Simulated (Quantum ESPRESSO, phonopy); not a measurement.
# GaAs: highest at Gamma without the LO-TO term against volume, fitted and tested on a withheld row

System: GaAs, 1 Ga and 1 As in the cell, space group F-43m. From the study “GaAs (F-43m): a volume series of phonon spectra”.

Method: DFT PBE+D3(BJ), scalar-relativistic, plane waves, GBRV ultrasoft pseudopotentials (Quantum ESPRESSO 7.5). Settings shared by all rows: cutoff 45 Ry. The q-mesh is coarse, and the expansion can converge slowly with it. The printed pressures lie 0.41 GPa below −dE/dV of the same runs on average, in a series that spans 5.3 GPa: energy and stress disagree, as they do when the basis is incomplete, so the pressures are not converged.

Computed values, one withheld:

| volume (Å³/atom) | highest at Gamma without the LO-TO term (cm⁻¹) |
| --- | --- |
| 22.125 | 276.29 |
| 22.468 | 270.92 |
| 22.81 | 265.99 |
| 23.152 | 261.24 |
| 23.494 | 256.41 |
| 23.95 | ? |

Fit the rows given and predict the highest at Gamma without the LO-TO term at volume = 23.95 Å³/atom.

**Law.** A mode with a constant Grüneisen parameter γ obeys ln ω = const − γ ln V, a straight line in u = ln(V/23.152). In symbols, ln ω = c0 + c1 u, with highest at Gamma without the LO-TO term in cm⁻¹.

**Fit.** Least squares on 5 rows: the means are -0.015116 for u and 5.5838 for ln ω; the sums about the means are Sxx = 0.00225209 and Sxy = -0.00278847. So c1 = Sxy/Sxx = -1.2382 and c0 = 5.5838 − c1 × (-0.015116) = 5.56508.

| volume (Å³/atom) | u | ln ω | computed | fit | computed − fit |
| --- | --- | --- | --- | --- | --- |
| 22.125 | -0.045373 | 5.6215 | 276.29 | 276.237 | 0.053 |
| 22.468 | -0.029989 | 5.6018 | 270.92 | 271.025 | -0.105 |
| 22.81 | -0.014882 | 5.5835 | 265.99 | 266.003 | -0.013 |
| 23.152 | 0 | 5.5654 | 261.24 | 261.146 | 0.094 |
| 23.494 | 0.014664 | 5.5468 | 256.41 | 256.447 | -0.037 |

The slope gives γ = −c1 = 1.24: the frequency falls as the cell expands.

**Prediction.** At volume = 23.95 Å³/atom, u = 0.033887, the fit gives ln ω = 5.5231, so the law predicts 250.415 cm⁻¹. The computed value is 250.35 cm⁻¹, 0.065 below the prediction (under 0.1 % of it). The row lies beyond the fitted rows, so this is an extrapolation.

Measured cost of this study's runs, whether or not they are used above (PBE+D3(BJ), GaAs, cutoff 45 Ry), on shared hosts:

| program | run | atoms | k-mesh | supercell | hardware | runs | wall time |
| --- | --- | --- | --- | --- | --- | --- | --- |
| Quantum ESPRESSO's pw.x | SCF | 2 | 6×6×6 | – | 8 MPI ranks of AMD EPYC 9B45 (Zen 5) | 1 | 2.3 s |
| Quantum ESPRESSO's pw.x | cell relaxation | 2 | 12×12×12 | – | 8 MPI ranks of AMD EPYC 9B45 (Zen 5) | 1 | 12 s |
| Quantum ESPRESSO's pw.x | SCF | 2 | 12×12×12 | – | 8 MPI ranks of AMD EPYC 9B45 (Zen 5) | 6 | 4.2 to 4.5 s each |
| Quantum ESPRESSO's d3hess.x | Hessian of the dispersion term | 2 | 12×12×12 | – | 1 thread of AMD EPYC 9B45 (Zen 5) | 6 | 1.5 to 1.6 s each |
| Quantum ESPRESSO's ph.x | phonons by linear response | 2 | 12×12×12 | – | 8 MPI ranks of AMD EPYC 9B45 (Zen 5) | 6 | 60 to 69 s each |
| Quantum ESPRESSO's pw.x | SCF | 16 in the unit cell | 4×4×4 | 2×2×2 | 4 MPI ranks of AMD EPYC 9B45 (Zen 5) | 4 | 3 to 3.1 min each |
| Quantum ESPRESSO's pw.x | SCF | 16 in the unit cell | 6×6×6 | 2×2×2 | 4 MPI ranks of AMD EPYC 9B45 (Zen 5) | 2 | 9.2 min each |
| Quantum ESPRESSO's pw.x | SCF | 16 in the unit cell | 3×3×3 | 2×2×2 | 4 MPI ranks of AMD EPYC 9B45 (Zen 5) | 1 | 1.7 min |

Each time is that of one step. Some steps read the files of earlier runs, which need not all be listed here.

[Hosts, paths, dates, database ids (printed as entryN), source tags and the programs' standing remarks are cut or masked in the printed files.]

[A step with changed settings may run another functional than the one named; its input shows which.]
